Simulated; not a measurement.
## Tl (P6_3/mmc, 2 atoms in the cell): heat capacity C_V against temperature, fitted and tested on a withheld row

System: Tl (P6_3/mmc, 2 atoms in the cell), 2 Tl in the cell. Cell as run: a = 3.464, b = 3.464, c = 5.508 Å, angles 90.0, 90.0, 120.0°, 2 atoms. From the study “Lattice dynamics of Tl (P6_3/mmc, 2 atoms in the cell)”.

Method: DFT PBEsol, scalar-relativistic, plane waves, PAW; PAW set soft_1. Settings shared by all rows: cutoff 420 eV, 18×18×10 k-mesh, 3×3×2 q-mesh, Methfessel-Paxton occupations, smearing width 0.2 eV, PAW set soft 1. The program's warnings: eigensolver not converged. Spin-orbit coupling is left out, which can matter for the heavy elements here. A phonon run warned that its eigensolver left some bands unconverged in a pass. These are harmonic frequencies at zero temperature: anharmonic shifts, linewidths and thermal expansion are left out.

Harmonic thermodynamic functions per atom, from the density of states. Interpolated from a 3×3×2 q mesh.

Results; the value marked ? is withheld:

| temperature (K) | heat capacity C_V (J/mol-atom/K) |
| --- | --- |
| 0 | 0.00 |
| 50 | 21.17 |
| 100 | 23.89 |
| 200 | ? |
| 300 | 24.82 |
| 400 | 24.87 |
| 500 | 24.90 |
| 600 | 24.91 |
| 700 | 24.92 |
| 800 | 24.92 |
| 900 | 24.93 |
| 1000 | 24.93 |

Fit the rows given and predict the heat capacity C_V at temperature = 200 K.

**Law.** At high temperature the harmonic heat capacity approaches 3R as C_V = 3R (1 − Θ²/20T² + b/T⁴), a parabola in 1/T², with Θ the second-moment Debye temperature. Only rows above 0.85 × 3R are used. In symbols, C_V = c0 + c1 w + c2 w², w = 10⁴/T², with heat capacity C_V in J/mol-atom/K.

**Fit.** Least squares on 9 rows gives c0 = 24.9411, c1 = -1.1014 and c2 = 0.050285.

| temperature (K) | w | computed | fit | computed − fit |
| --- | --- | --- | --- | --- |
| 100 | 1 | 23.89 | 23.890 | 0.000 |
| 300 | 0.11111 | 24.82 | 24.819 | 0.001 |
| 400 | 0.0625 | 24.87 | 24.872 | -0.002 |
| 500 | 0.04 | 24.90 | 24.897 | 0.003 |
| 600 | 0.027778 | 24.91 | 24.911 | -0.001 |
| 700 | 0.020408 | 24.92 | 24.919 | 0.001 |
| 800 | 0.015625 | 24.92 | 24.924 | -0.004 |
| 900 | 0.012346 | 24.93 | 24.928 | 0.002 |
| 1000 | 0.01 | 24.93 | 24.930 | 0.000 |

The intercept, 24.94, stands against 3R = 24.94 J/(mol K). From the linear term, Θ = √(−20 × 10⁴ c1 / c0) = 94 K.

**Prediction.** At temperature = 200 K, w = 0.25, so the law predicts 24.669 J/mol-atom/K. The computed value is 24.67 J/mol-atom/K, within one unit of its last digit of the prediction. The row lies between fitted rows, so this is an interpolation. The miss is of the size of the rounding of the printed values.

Run time: 3.3 min on 4 threads of Arm Neoverse V2, shared host (DFPT phonons, PBEsol, Tl, 2 atoms, k-mesh 18×18×10, cutoff 420 eV, q-mesh 3×3×2).

[Hosts, paths, dates, database ids (printed as entryN), source tags and the programs' standing remarks are cut or masked in the printed files.]
